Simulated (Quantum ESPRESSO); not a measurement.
**K (Im-3m): from the cell to the phonon bands**

How does K (Im-3m) vibrate, and is this structure a minimum?

Program: Quantum ESPRESSO 7.5. Level of theory: DFT PBEsol, scalar-relativistic, plane waves, PseudoDojo norm-conserving pseudopotentials. Results are calculated unless marked as measured.

The database entry behind the starting cell lists a temperature near 5 K, so it need not match the best structure at ambient conditions.

## (1) The structure

The structure is cubic, space group Im-3m (No. 229). The conventional cell has a = 5.225 Å, b = 5.225 Å, c = 5.225 Å, α = 90.00°, β = 90.00°, γ = 90.00°. K has 8 K at 4.52 Å nearest.

## (2) A first look

Before anything dear is run, a loose run with smearing shows whether this is a metal and how far the cell is from rest.

The input, probe.in:

```
&control
   calculation = 'scf'
   prefix = 'x'
   outdir = './tmp'
   pseudo_dir = './pseudo'
   tprnfor = .true.
   tstress = .true.
   verbosity = 'high'
/
&system
   ibrav = 0
   nat = 1
   ntyp = 1
   ecutwfc = 74.0
   occupations = 'smearing'
   smearing = 'gaussian'
   degauss = 0.01
/
&electrons
   conv_thr = 1.0d-07
   mixing_beta = 0.7
   electron_maxstep = 100
/
ATOMIC_SPECIES
 K      39.0983  K.upf
CELL_PARAMETERS angstrom
    -2.612500000    2.612500000    2.612500000
     2.612500000   -2.612500000    2.612500000
     2.612500000    2.612500000   -2.612500000
ATOMIC_POSITIONS crystal
 K      0.000000000   0.000000000   0.000000000
K_POINTS automatic
 6 6 6 0 0 0
```

Launch:

```sh
$ OMP_NUM_THREADS=1 mpirun -n 4 pw.x -nk 4 -in probe.in > probe.out
```

The log of the run:

```text
[banners, grids, parts of the stress and lines that vanish by symmetry left out]
Program PWSCF v.7.5
     Message from routine setup:
     using ibrav=0 with symmetry is DISCOURAGED, use correct ibrav instead
[...]
kinetic-energy cutoff     =      74.0000  Ry
     charge density cutoff     =     296.0000  Ry
     scf convergence threshold =      1.0E-07
[...]
Exchange-correlation= PBESOL
                           (   1   4  10   8   0   0   0)
[...]
48 Sym. Ops., with inversion, found
[...]
(     0          1          0      )
                  (     0          0          1      )
[...]
(  0.0000000  1.0000000 -0.0000000 )
                  ( -0.0000000 -0.0000000  1.0000000 )
[...]
(     1          0          0      )
                  (    -1         -1         -1      )
[...]
(    -1          0          0      )
                  (     0          0         -1      )
[...]
( -1.0000000 -0.0000000  0.0000000 )
                  (  0.0000000  1.0000000 -0.0000000 )
[...]
number of k points=    16  Gaussian smearing, width (Ry)=  0.0100
[...]
c_bands:  1 eigenvalues not converged
     c_bands:  2 eigenvalues not converged
[...]
c_bands:  1 eigenvalues not converged
[...]
End of self-consistent calculation
[...]
the Fermi energy is     1.8947 ev
!    total energy              =     -59.99286375 Ry
[...]
convergence has been achieved in   4 iterations
[...]
atom    1 type  1   force =     0.00000000    0.00000000    0.00000000
[...]
Total force =     0.000000     Total SCF correction =     0.000000
[...]
total   stress  (Ry/bohr**3)                   (kbar)     P=       -0.05
[...]
XML data file, charge density, pseudopotentials, collected wavefunctions

   JOB DONE.
```

Run time: 5.3 s. Hardware: 4 MPI ranks of Intel Xeon at 2.70GHz, shared host.

Read from the output:

| Item | Value |
| --- | --- |
| volume per atom | 71.32 Å³ |
| pressure | -0.005 GPa |
| gap on the k-mesh | 0 eV |

No gap opens on this mesh, so smearing is kept; the start stands at -0.005 GPa.

## (3) Relaxation

The relaxation runs at a cutoff a fifth above that of the response, since stress converges more slowly with the basis than frequencies do. Forces and stress are brought to rest with tight thresholds.

The input, relax.in:

```
&control
   calculation = 'vc-relax'
   prefix = 'x'
   outdir = './tmp'
   pseudo_dir = './pseudo'
   tprnfor = .true.
   tstress = .true.
   forc_conv_thr = 2.0d-05
   etot_conv_thr = 1.0d-07
   nstep = 40
/
&system
   ibrav = 0
   nat = 1
   ntyp = 1
   ecutwfc = 89
   occupations = 'smearing'
   smearing = 'mv'
   degauss = 0.02
/
&electrons
   conv_thr = 1.0d-11
   mixing_beta = 0.7
   electron_maxstep = 100
/
&ions
/
&cell
   press_conv_thr = 0.2
/
ATOMIC_SPECIES
 K      39.0983  K.upf
CELL_PARAMETERS angstrom
    -2.612500000    2.612500000    2.612500000
     2.612500000   -2.612500000    2.612500000
     2.612500000    2.612500000   -2.612500000
ATOMIC_POSITIONS crystal
 K      0.000000000   0.000000000   0.000000000
K_POINTS automatic
 10 10 10 0 0 0
```

Launch:

```sh
$ OMP_NUM_THREADS=1 mpirun -n 4 pw.x -nk 4 -in relax.in > relax.out
```

The log of the run:

```text
[banners, grids, parts of the stress and lines that vanish by symmetry left out]
[banner, memory and clock lines left out]
Program PWSCF v.7.5

[...]
kinetic-energy cutoff     =      89.0000  Ry
     charge density cutoff     =     356.0000  Ry
     scf convergence threshold =      1.0E-11
[...]
energy convergence thresh.=      1.0E-07
     force convergence thresh. =      2.0E-05
     press convergence thresh. =      2.0E-01
     Exchange-correlation= PBESOL
                           (   1   4  10   8   0   0   0)
[...]
48 Sym. Ops., with inversion, found
[...]
number of k points=    47  Marzari-Vanderbilt smearing, width (Ry)=  0.0200
[...]
c_bands:  1 eigenvalues not converged
[...]
c_bands:  1 eigenvalues not converged
[...]
End of self-consistent calculation
[...]
the Fermi energy is     1.8884 ev
!    total energy              =     -59.99358084 Ry
[...]
convergence has been achieved in   7 iterations
[...]
atom    1 type  1   force =     0.00000000    0.00000000    0.00000000
     Total force =     0.000000     Total SCF correction =     0.000000
[...]
total   stress  (Ry/bohr**3)                   (kbar)     P=       -0.18
[...]
bfgs converged in   1 scf cycles and   0 bfgs steps
[...]
End of BFGS Geometry Optimization
     Final enthalpy           =     -59.9935808397 Ry
[...]
CELL_PARAMETERS (angstrom)
[...]
ATOMIC_POSITIONS (crystal)
K                0.0000000000        0.0000000000        0.0000000000
[...]
Final scf calculation at the relaxed structure.
[...]
kinetic-energy cutoff     =      89.0000  Ry
     charge density cutoff     =     356.0000  Ry
     scf convergence threshold =      1.0E-11
[...]
press convergence thresh. =      2.0E-01
     Exchange-correlation= PBESOL
                           (   1   4  10   8   0   0   0)
[...]
48 Sym. Ops., with inversion, found
[...]
number of k points=    47  Marzari-Vanderbilt smearing, width (Ry)=  0.0200
[...]
c_bands:  1 eigenvalues not converged
     c_bands:  2 eigenvalues not converged
[...]
c_bands:  2 eigenvalues not converged
     c_bands:  5 eigenvalues not converged
[...]
End of self-consistent calculation
[...]
the Fermi energy is     1.8884 ev
!    total energy              =     -59.99358084 Ry
[...]
convergence has been achieved in   7 iterations
[...]
atom    1 type  1   force =     0.00000000    0.00000000    0.00000000
     Total force =     0.000000     Total SCF correction =     0.000000
[...]
total   stress  (Ry/bohr**3)                   (kbar)     P=       -0.18
[...]
XML data file, charge density, pseudopotentials, collected wavefunctions
```

Wall time 37 s (4 MPI ranks).

Little changed from the start: no atom moved by 0.005 Å and no cell edge by 0.1 %.

Numbers from this step:

```
pressure : -0.018 GPa
```

## (4) Self-consistent run for the response

The response is built on this ground state, so it is converged far tighter than an energy would need. Smearing stays on, as the first look found no gap above 0.3 eV.

The input, scf.in:

```
&control
   calculation = 'scf'
   prefix = 'x'
   outdir = './tmp'
   pseudo_dir = './pseudo'
   tprnfor = .true.
   tstress = .true.
/
&system
   ibrav = 0
   nat = 1
   ntyp = 1
   ecutwfc = 74.0
   occupations = 'smearing'
   smearing = 'mv'
   degauss = 0.02
/
&electrons
   conv_thr = 1.0d-12
   mixing_beta = 0.7
   electron_maxstep = 100
/
ATOMIC_SPECIES
 K      39.0983  K.upf
CELL_PARAMETERS angstrom
    -2.612500000    2.612500000    2.612500000
     2.612500000   -2.612500000    2.612500000
     2.612500000    2.612500000   -2.612500000
ATOMIC_POSITIONS crystal
 K      0.000000000   0.000000000   0.000000000
K_POINTS automatic
 12 12 12 0 0 0
```

Launch:

```sh
$ OMP_NUM_THREADS=1 mpirun -n 4 pw.x -nk 4 -in scf.in > scf.out
```

The log of the run:

```text
[banners, grids, parts of the stress and lines that vanish by symmetry left out]
[banner, memory and clock lines left out]
Program PWSCF v.7.5

[...]
kinetic-energy cutoff     =      74.0000  Ry
     charge density cutoff     =     296.0000  Ry
     scf convergence threshold =      1.0E-12
[...]
Exchange-correlation= PBESOL
                           (   1   4  10   8   0   0   0)
[...]
48 Sym. Ops., with inversion, found
[...]
number of k points=    72  Marzari-Vanderbilt smearing, width (Ry)=  0.0200
[...]
c_bands:  1 eigenvalues not converged
[...]
c_bands:  2 eigenvalues not converged
[...]
c_bands:  1 eigenvalues not converged
[...]
End of self-consistent calculation
[...]
the Fermi energy is     1.8846 ev
!    total energy              =     -59.99363564 Ry
[...]
convergence has been achieved in   7 iterations
[...]
atom    1 type  1   force =     0.00000000    0.00000000    0.00000000
     Total force =     0.000000     Total SCF correction =     0.000000
[...]
total   stress  (Ry/bohr**3)                   (kbar)     P=       -0.23
[...]
XML data file, charge density, pseudopotentials, collected wavefunctions
```

The job ended after 20 s (4 MPI ranks).

Numbers from this step:

* pressure: -0.02300 GPa

The cell stands at -0.023 GPa, close enough for phonons.

## (5) Levels on a dense mesh

The coupling is a sum over pairs of states at the Fermi level and needs a much denser mesh than the density does.

scf_fit.in, as its differences from scf.in of step 4:

```diff
@@ -16,5 +16,6 @@
    degauss = 0.02
+   la2F = .true.
 /
 &electrons
-   conv_thr = 1.0d-12
+   conv_thr = 1.0d-10
    mixing_beta = 0.7
@@ -31,2 +32,2 @@
 K_POINTS automatic
- 12 12 12 0 0 0
+ 24 24 24 0 0 0
```

Launch:

```sh
$ OMP_NUM_THREADS=1 mpirun -n 4 pw.x -nk 4 -in scf_fit.in > scf_fit.out
```

The log of the run:

```text
[banners, grids, parts of the stress and lines that vanish by symmetry left out]
[banner, memory and clock lines left out]
Program PWSCF v.7.5

[...]
kinetic-energy cutoff     =      74.0000  Ry
     charge density cutoff     =     296.0000  Ry
     scf convergence threshold =      1.0E-10
[...]
Exchange-correlation= PBESOL
                           (   1   4  10   8   0   0   0)
[...]
48 Sym. Ops., with inversion, found
[...]
number of k points=   413  Marzari-Vanderbilt smearing, width (Ry)=  0.0200
[...]
c_bands:  2 eigenvalues not converged
     c_bands:  1 eigenvalues not converged
     c_bands:  1 eigenvalues not converged
     c_bands:  1 eigenvalues not converged
[...]
c_bands:  1 eigenvalues not converged
[...]
c_bands:  1 eigenvalues not converged
[...]
End of self-consistent calculation
[...]
the Fermi energy is     1.8870 ev
!    total energy              =     -59.99367176 Ry
[...]
convergence has been achieved in   6 iterations
[...]
atom    1 type  1   force =     0.00000000    0.00000000    0.00000000
     Total force =     0.000000     Total SCF correction =     0.000000
[...]
total   stress  (Ry/bohr**3)                   (kbar)     P=       -0.26
[...]
XML data file, charge density, pseudopotentials, collected wavefunctions
```

Elapsed: 98 s, on 4 MPI ranks.

Read from the output:

| Property | Result |
| --- | --- |
| pressure | -0.02600 GPa |

## (6) Ground state

The run on the dense mesh left its levels for the electron-phonon sums; ph.x needs the ground state on the coarse mesh, so pw.x runs once more in the same folder.

scf.in is that of step 4.

Launch:

```sh
$ OMP_NUM_THREADS=1 mpirun -n 4 pw.x -nk 4 -in scf.in > scf.out
```

The log of the run:

```text
[banners, grids, parts of the stress and lines that vanish by symmetry left out]
[banner, memory and clock lines left out]
Program PWSCF v.7.5

[...]
kinetic-energy cutoff     =      74.0000  Ry
     charge density cutoff     =     296.0000  Ry
     scf convergence threshold =      1.0E-12
[...]
Exchange-correlation= PBESOL
                           (   1   4  10   8   0   0   0)
[...]
48 Sym. Ops., with inversion, found
[...]
number of k points=    72  Marzari-Vanderbilt smearing, width (Ry)=  0.0200
[...]
c_bands:  1 eigenvalues not converged
[...]
c_bands:  2 eigenvalues not converged
[...]
c_bands:  1 eigenvalues not converged
[...]
End of self-consistent calculation
[...]
the Fermi energy is     1.8846 ev
!    total energy              =     -59.99363564 Ry
[...]
convergence has been achieved in   7 iterations
[...]
atom    1 type  1   force =     0.00000000    0.00000000    0.00000000
     Total force =     0.000000     Total SCF correction =     0.000000
[...]
total   stress  (Ry/bohr**3)                   (kbar)     P=       -0.23
[...]
XML data file, charge density, pseudopotentials, collected wavefunctions
```

Wall time 22 s (4 MPI ranks); 88 s of CPU time.

Read from the output:

```yaml
pressure: -0.02300 GPa
```

[end of part 1 of 3]

[Host names and launcher messages were left out of these logs when they were recorded.]

[Logs are printed without paths, hosts, clocks, repeated set-up lines and the standing remarks that a program may print on its own settings, such as how far it seeks lower states.]

[Hosts, paths, dates, database ids (printed as entryN), source tags and the programs' standing remarks are cut or masked in the printed files.]
